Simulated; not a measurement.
# HfNi5: parallel and opposed starts

Does HfNi5 prefer parallel or opposed moments?

Calculated with an electronic-structure code; PBEsol; plane-wave spin-polarised DFT, collinear, default PAW files, self-consistent single point.

### 1. The starting structure

Symmetry: F-43m, No. 216, cubic system. Conventional cell: a = 6.596 Å, b = 6.596 Å, c = 6.596 Å, α = 90.00°, β = 90.00°, γ = 90.00°. Nearest to Hf lie 16 Ni at 2.74 to 2.86 Å. Ni has 9 Ni at 2.31 to 2.73 Å and 3 Hf at 2.74 Å nearest. Nearest to Ni lie 12 Ni at 2.73 Å and 4 Hf at 2.86 Å. Farther neighbours are not listed.

### 2. Order 1, typed as ferro +++++

A self-consistent run from these starting moments shows which magnetic state they lead to.

All moments start parallel, the simplest order.

File input.yaml:

```yaml
crystal:
  lattice:
    - [0.0, 3.2980257483, 3.2980257483]
    - [3.2980257483, 0.0, 3.2980257483]
    - [3.2980257483, 3.2980257483, 0.0]
  atoms:
    - { symbol: Hf, position: [0.5, 0.5, 0.5] }
    - { symbol: Ni, position: [0.87600953, 0.87600953, 0.87600953], spin: 1.0 }
    - { symbol: Ni, position: [0.37197142, 0.87600953, 0.87600953], spin: 1.0 }
    - { symbol: Ni, position: [0.25, 0.25, 0.25], spin: 1.0 }
    - { symbol: Ni, position: [0.87600953, 0.37197142, 0.87600953], spin: 1.0 }
    - { symbol: Ni, position: [0.87600953, 0.87600953, 0.37197142], spin: 1.0 }
magnetization:
  spin_polarized: true
kpoints:
  mp_grid: { grid: [10, 10, 10] }
hamiltonian:
  xc: pbesol
scf:
  occupations: { method: fermi_dirac, width: 0.05 }
  lower_state_search: "off"
checkpoint:
  write: ground.run
  compress: false
  write_wavefunctions: false
  write_every: 100000
```

Started as:

```bash
$ dft run input.yaml --threads 4 --pin off --max-ram 8192MiB --backend cpu --events-out ev --progress --plain --runs-dir out
```

Numbers of over 12 decimals in the logs are rounded to 6 here.

The log of the run:

```text
Engine: dft, aarch64-unknown-linux-gnu
Pseudopotentials: kind: paw
Pseudopotential: Hf, paw, valence charge 26, recommended cutoff 420 eV (normal), Hf.paw
Pseudopotential: Ni, paw, valence charge 18, recommended cutoff 420 eV (normal), Ni.paw
Functional definition: PBEsol
  exchange = pbesol_x
  correlation = pbesol_c
Crystal: 6 atoms, lattice volume = 71.745 Å³
Basis set: ecut = 420 eV, 1411 PW (Γ)
Bands: 73, of which v1, the nominal top of the filled ones, is band 58 counted from 1 (57 counted from 0)
Symmetry: 24 space group operations
Space group: F-43m (ITA 216), of the structure as read, at distance tolerance 4.2e-5 Å
Magnetic group: BNS 216.74 (UNI 1576), of the structure as read, at distance tolerance 4.2e-5 Å
k-points: 47 of 1000 (time reversal used)
Non-local potential: Hf, projectors of the file, l = 0: 3, l = 1: 2, l = 2: 2, l = 3: 3
Non-local potential: Ni, projectors of the file, l = 0: 3, l = 1: 2, l = 2: 3, l = 3: 1
PAW form: soft (Blöchl's): semilocal exchange-correlation on the pseudo side does not see the compensation charge
PAW frozen core: Hf, regenerated for the run's functional, and the local potential with it (the file was generated under x = pbe(κ = 0.804, μ = 0.219515), c = pbe(β = 0.066725))
PAW frozen core: Ni, regenerated for the run's functional, and the local potential with it (the file was generated under x = pbe(κ = 0.804, μ = 0.219515), c = pbe(β = 0.066725))
PAW one-centre angular grid: Hf, 590 points (default); XC on 64 Gauss nodes
PAW one-centre angular grid: Ni, 590 points (default); XC on 64 Gauss nodes
Initial density: superposition of atomic densities (chi_scale 0.1, normalization cell, long waves kept (reshape's long-wave potential 0.00 eV rms))
Starting moments: Σ|m| = 5 μB on 5 of 6 sites
Initial wavefunctions: pseudopotential atomic-orbital guess
Functional: x = pbesol(κ = 0.804, μ = 0.123457), c = pbesol(β = 0.046)
SCF iter   1: F=—  HF=-44625.576319 eV  |F-HF|=—  |Δ(HF+E_count)|=         —  Δρ=1.04e-1 (↑1.04e-1 ↓4.76e-2)  dr2=9.09e0  dr2_m=1.36e0  M=2.472 μB ∫|m|=3.067 μB  β_m=0.30  ethr=3.10e-3  ⟨swp⟩=5.5  Hψ=21467  notcnv=0  defer=39
preconditioner: auto → Kerker (q_TF=auto, 2.956 Å⁻¹)  [metal: Δε(μ)=0.005 eV  Ē_g=12.487 eV  σ=0.050 eV  W_gap=0.02  n_scr=26 (ndim 8)  ℏωp=37.7 eV  f_vac=0.000  D(μ)=7.62/eV (n_scr^D=112)]
spin=Collinear: Kerker preconditioning applied to the charge; magnetization (m = ρ↑ − ρ↓) channel mixes plain (no charge-response kernel on spin).
SCF iter   2: F=—  HF=-44624.803281 eV  |F-HF|=—  |Δ(HF+E_count)|=   7.73e-1  Δρ=8.66e-2 (↑4.13e-2 ↓8.66e-2)  dr2=3.31e0  dr2_m=1.81e0  M=1.680 μB ∫|m|=2.298 μB  β_m=0.30  ethr=3.10e-3  ⟨swp⟩=2.9  Hψ=11376  notcnv=0  defer=639
SCF iter   3: F=—  HF=-44624.874968 eV  |F-HF|=—  |Δ(HF+E_count)|=   7.17e-2  Δρ=7.05e-2 (↑3.55e-2 ↓7.05e-2)  dr2=4.22e0  dr2_m=1.06e0  M=1.775 μB ∫|m|=2.413 μB  β_m=0.30  ethr=2.85e-3  ⟨swp⟩=2.7  Hψ=8984  notcnv=0  defer=632
SCF iter   4: F=—  HF=-44624.826172 eV  |F-HF|=—  |Δ(HF+E_count)|=   4.88e-2  Δρ=3.54e-2 (↑2.81e-2 ↓3.54e-2)  dr2=2.02e-1  dr2_m=5.83e-1  M=1.561 μB ∫|m|=2.151 μB  β_m=0.30  ethr=2.85e-3  ⟨swp⟩=2.0  Hψ=7494  notcnv=0  defer=632
SCF iter   5: F=—  HF=-44624.955015 eV  |F-HF|=—  |Δ(HF+E_count)|=   1.29e-1  Δρ=2.75e-2 (↑2.18e-2 ↓2.75e-2)  dr2=7.74e-2  dr2_m=3.90e-1  M=1.465 μB ∫|m|=2.019 μB  β_m=0.30  ethr=1.74e-4  ⟨swp⟩=3.0  Hψ=12952  notcnv=0  defer=634
SCF iter   6: F=—  HF=-44624.958315 eV  |F-HF|=—  |Δ(HF+E_count)|=   3.30e-3  Δρ=2.46e-2 (↑1.76e-2 ↓2.46e-2)  dr2=5.76e-2  dr2_m=2.87e-1  M=1.354 μB ∫|m|=1.874 μB  β_m=0.30  ethr=6.68e-5  ⟨swp⟩=2.5  Hψ=9196  notcnv=0  defer=634
SCF iter   7: F=—  HF=-44624.968439 eV  |F-HF|=—  |Δ(HF+E_count)|=   1.01e-2  Δρ=1.98e-2 (↑1.98e-2 ↓1.41e-2)  dr2=1.68e-2  dr2_m=1.88e-1  M=1.290 μB ∫|m|=1.789 μB  β_m=0.30  ethr=4.97e-5  ⟨swp⟩=2.0  Hψ=9162  notcnv=0  defer=634
SCF iter   8: F=—  HF=-44624.982290 eV  |F-HF|=—  |Δ(HF+E_count)|=   1.39e-2  Δρ=1.64e-2 (↑1.64e-2 ↓1.28e-2)  dr2=7.07e-3  dr2_m=1.41e-1  M=1.212 μB ∫|m|=1.682 μB  β_m=0.30  ethr=1.44e-5  ⟨swp⟩=1.5  Hψ=6687  notcnv=0  defer=634
SCF iter   9: F=—  HF=-44624.991475 eV  |F-HF|=—  |Δ(HF+E_count)|=   9.18e-3  Δρ=1.34e-2 (↑1.34e-2 ↓1.22e-2)  dr2=1.01e-3  dr2_m=1.07e-1  M=1.142 μB ∫|m|=1.585 μB  β_m=0.30  ethr=6.09e-6  ⟨swp⟩=1.8  Hψ=7737  notcnv=0  defer=634
Mixer restart at iter 9: flushing history
spin-set hold released at iteration 9 (site moments contracting): the magnetisation degrees of freedom join the quasi-Newton model from the next iteration; the mixer history was flushed
[...]
SCF iter  21: F=—  HF=-44625.027532 eV  |F-HF|=—  |Δ(HF+E_count)|=   1.04e-5  Δρ=2.09e-4 (↑2.08e-4 ↓2.09e-4)  dr2=1.25e-4  dr2_m=1.41e-6  M=-0.001 μB ∫|m|=0.002 μB  β_m=0.61  ethr=7.39e-8  ⟨swp⟩=2.0  Hψ=10589  notcnv=0  defer=634
SCF iter  22: F=—  HF=-44625.027529 eV  |F-HF|=—  |Δ(HF+E_count)|=   2.64e-6  Δρ=6.26e-5 (↑6.26e-5 ↓4.91e-5)  dr2=4.85e-6  dr2_m=3.44e-7  M=-0.026 μB ∫|m|=0.031 μB  β_m=0.80  ethr=7.39e-8  ⟨swp⟩=2.0  Hψ=8403  notcnv=0  defer=634
SCF iter  23: F=—  HF=-44625.027530 eV  |F-HF|=—  |Δ(HF+E_count)|=   6.60e-7  Δρ=9.55e-5 (↑9.55e-5 ↓9.24e-5)  dr2=2.12e-5  dr2_m=6.29e-9  M=-0.009 μB ∫|m|=0.010 μB  β_m=0.80  ethr=4.19e-9  ⟨swp⟩=2.0  Hψ=10734  notcnv=0  defer=634
SCF iter  24: F=—  HF=-44625.027529 eV  |F-HF|=—  |Δ(HF+E_count)|=   8.12e-7  Δρ=2.46e-5 (↑1.20e-5 ↓2.46e-5)  dr2=7.41e-7  dr2_m=3.15e-8  M=-0.001 μB ∫|m|=0.001 μB  β_m=0.90  ethr=4.19e-9  ⟨swp⟩=2.0  Hψ=8911  notcnv=0  defer=634
iter 25 did not close the SCF: its close was put off for a magnetic moment that had not settled (scf_convergence_deferred on its scf_iter line)
SCF iter  25: F=-44625.027529 eV  HF=-44625.027529 eV  |F-HF|=2.57e-8  |Δ(HF+E_count)|=   2.73e-8  Δρ=9.29e-6 (↑4.00e-6 ↓9.29e-6)  dr2=3.11e-8  dr2_m=2.49e-8  M=-0.001 μB ∫|m|=0.001 μB  β_m=0.95  ethr=8.62e-11  ⟨swp⟩=2.2  Hψ=18650  notcnv=0
SCF iter  26: F=—  HF=-44625.027529 eV  |F-HF|=—  |Δ(HF+E_count)|=   1.61e-8  Δρ=1.11e-5 (↑1.11e-5 ↓4.93e-6)  dr2=1.57e-7  dr2_m=6.69e-9  M=-0.002 μB ∫|m|=0.002 μB  β_m=0.98  ethr=2.68e-11  ⟨swp⟩=2.1  Hψ=10722  notcnv=0  defer=636  recentre
iter 27 did not close the SCF: its close was put off for a magnetic moment that had not settled (scf_convergence_deferred on its scf_iter line)
SCF iter  27: F=-44625.027529 eV  HF=-44625.027529 eV  |F-HF|=3.51e-8  |Δ(HF+E_count)|=   3.70e-9  Δρ=5.14e-6 (↑2.84e-6 ↓5.14e-6)  dr2=3.44e-8  dr2_m=1.77e-9  M=-0.003 μB ∫|m|=0.003 μB  β_m=0.78  ethr=2.68e-11  ⟨swp⟩=1.8  Hψ=18331  notcnv=0
SCF iter  28: F=-44625.027529 eV  HF=-44625.027529 eV  |F-HF|=2.07e-9  |Δ(HF+E_count)|=   2.15e-9  Δρ=1.16e-6 (↑7.29e-7 ↓1.16e-6)  dr2=2.18e-9  dr2_m=8.52e-11  M=-0.003 μB ∫|m|=0.003 μB  ethr=2.68e-11  ⟨swp⟩=1.5  Hψ=15612  notcnv=0
SCF 1 converged in 28 iterations: F = -44625.027529 eV  dr2 = 2.18e-9
  greatest PAW one-centre occupation: 1.001 electrons in one spin orbital (limit 2), on the Ni atom at site 3 (counted from 0), in its partial waves of l = 1
SCF converged after 28 iterations
Magnetization: -0.0029 μB (57.9985 up, 58.0015 down)
Absolute magnetization: 0.0035 μB (∫|ρ↑−ρ↓|, with the PAW one-centre terms)
Spin contamination: 0.0000 ħ² per cell (⟨S²⟩ above its minimum at these occupations)
Per-site moments (μB) at R_I (Å): [(5.965482185266174e-5, 1.128852), (-0.000447984, 0.954204), (-0.000447984, 0.954204), (-0.00136993, 1.127195), (-0.000447984, 0.954204), (-0.000447984, 0.954204)]
Free energy (F): -44625.027529 eV
Harris-Foulkes:  -44625.027529 eV  (|F-HF|=2.07e-9)
Internal energy: -44624.966572 eV  (E = F + TS)
E sigma→0 (E₀):  -44624.997050 eV
Entropy (-TS):   -0.060957 eV (-10.159 meV/atom)
Fermi energy:    19.749580 eV
--- Per-component energies (eV) ---
  E_band       = -1218.588167
  E_kinetic    = 1845.701267
  E_local      = -21725.796044  (includes V_loc(G=0)·N_el)
  E_nonlocal   = 1940.127361
  E_hartree    = 9366.531722
  E_xc         = -723.824391
  E_vxc        = -817.528755  (∫ρ·V_xc dr)
  E_paw        = -14779.651520  (= ΣΔE_a)
  E_vpaw       = -1194.159601  (= ΣTr[D̂ρ^β])
  E_aug_tail   = 0.002492  (compensation charges beyond the density's cutoff)
  E_ewald      = -20550.294994
  E_core_change = 2.237536  (= ΣΔE_core)
  E_smearing   = -0.060957  (= −TS)
  E_closure    = -0.000000  (closes the sum)
  Σ components = -44625.027529   (vs F -44625.027529, Δ=0.00e0)
```

Run time: 31 s. Hardware: 4 threads of Arm Neoverse V2, shared host; peak memory 0.63 GiB; 2 min of CPU time.

Site moment by atom:

| atom | site moment (μB) |
| --- | --- |
| Hf1 | 0.0001 |
| Ni2 | -0.0004 |
| Ni3 | -0.0004 |
| Ni4 | -0.0014 |
| Ni5 | -0.0004 |
| Ni6 | -0.0004 |

The run ends non-magnetic by the rule used here (no moment over 0.15 μB; the largest is 0.001).

### 3. Order 2, typed as ferri +++−−

Opposed moments come next; the k mesh has the same density, so that energies compare.

input.yaml, as its differences from that of step 2:

```diff
@@ -10,4 +10,4 @@
     - { symbol: Ni, position: [0.25, 0.25, 0.25], spin: 1.0 }
-    - { symbol: Ni, position: [0.87600953, 0.37197142, 0.87600953], spin: 1.0 }
-    - { symbol: Ni, position: [0.87600953, 0.87600953, 0.37197142], spin: 1.0 }
+    - { symbol: Ni, position: [0.87600953, 0.37197142, 0.87600953], spin: -1.0 }
+    - { symbol: Ni, position: [0.87600953, 0.87600953, 0.37197142], spin: -1.0 }
 magnetization:
```

The log of the run:

```text
[...]
Crystal: 6 atoms, lattice volume = 71.745 Å³
Basis set: ecut = 420 eV, 1411 PW (Γ)
Bands: 73, of which v1, the nominal top of the filled ones, is band 58 counted from 1 (57 counted from 0)
Symmetry: 4 space group operations
[...]
k-points: 171 of 1000 (time reversal used)
[...]
Starting moments: Σ|m| = 5 μB on 5 of 6 sites
[...]
SCF iter   1: F=—  HF=-44625.479351 eV  |F-HF|=—  |Δ(HF+E_count)|=         —  Δρ=8.97e-2 (↑8.97e-2 ↓8.70e-2)  dr2=9.07e0  dr2_m=2.16e0  M=0.812 μB ∫|m|=2.535 μB  β_m=0.30  ethr=3.10e-3  ⟨swp⟩=5.4  Hψ=78175  notcnv=0  defer=542
[...]
SCF iter  36: F=-44625.027529 eV  HF=-44625.027529 eV  |F-HF|=3.49e-9  |Δ(HF+E_count)|=  8.88e-10  Δρ=1.29e-6 (↑1.29e-6 ↓1.07e-6)  dr2=3.66e-9  dr2_m=1.16e-10  M=0.004 μB ∫|m|=0.005 μB  ethr=1.09e-11  ⟨swp⟩=2.0  Hψ=68951  notcnv=0
SCF 1 converged in 36 iterations: F = -44625.027529 eV  dr2 = 3.66e-9
[...]
SCF converged after 36 iterations
Magnetization: 0.0039 μB (58.0019 up, 57.9981 down)
Absolute magnetization: 0.0046 μB (∫|ρ↑−ρ↓|, with the PAW one-centre terms)
[...]
Per-site moments (μB) at R_I (Å): [(-7.847715648437319e-5, 1.128852), (0.000594788, 0.954204), (0.000594788, 0.954204), (0.00184666, 1.127195), (0.000592725, 0.954204), (0.000592725, 0.954204)]
Free energy (F): -44625.027529 eV
[...]
Internal energy: -44624.966572 eV  (E = F + TS)
E sigma→0 (E₀):  -44624.997050 eV
Entropy (-TS):   -0.060957 eV (-10.160 meV/atom)
Fermi energy:    19.749580 eV
[...]
```

Run time: 2.5 min. Hardware: 4 threads; peak memory 1.4 GiB.

Site moment by atom:

| atom | site moment (μB) |
| --- | --- |
| Hf1 | -0.0001 |
| Ni2 | 0.0006 |
| Ni3 | 0.0006 |
| Ni4 | 0.0018 |
| Ni5 | 0.0006 |
| Ni6 | 0.0006 |

The run ends non-magnetic by the rule used here (no moment over 0.15 μB; the largest is 0.002).

### 4. Summary of results

| Property | Result |
| --- | --- |
| lowest state found | non-magnetic |
| starts that kept a moment | 0 of 2 |

In words: None of the 2 starts keeps a moment, so these runs find no magnetism at this level; orders in larger cells may still exist. The runs' energies spread over under 0.001 meV an atom.

To bear in mind: Only free energies at a smearing of 0.05 eV are compared; with states at the Fermi level the differences shift at zero width. Only 1 distinct end states were reached, which is no proof of the ground state: further patterns and wavevectors are not in the ranking. The cell is a computed entry of a database, at its computed volume; whether it is the phase that this substance takes at low temperature was not checked, so the results belong to this structure alone. The program's own search for lower states was off in the run that this rests on.

[Logs and program files are shortened in this print: banners, set-up blocks, solver, clock and traceback lines can be left out without a mark of their own.]

[Logs are printed without paths, hosts, clocks, repeated set-up lines and the standing remarks that a program may print on its own settings, such as how far it seeks lower states.]

[Hosts, paths, dates, database ids (printed as entryN), source tags and the programs' standing remarks are cut or masked in the printed files.]

[Where a cell is said to come from a database of computed structures, the database is the Materials Project.]
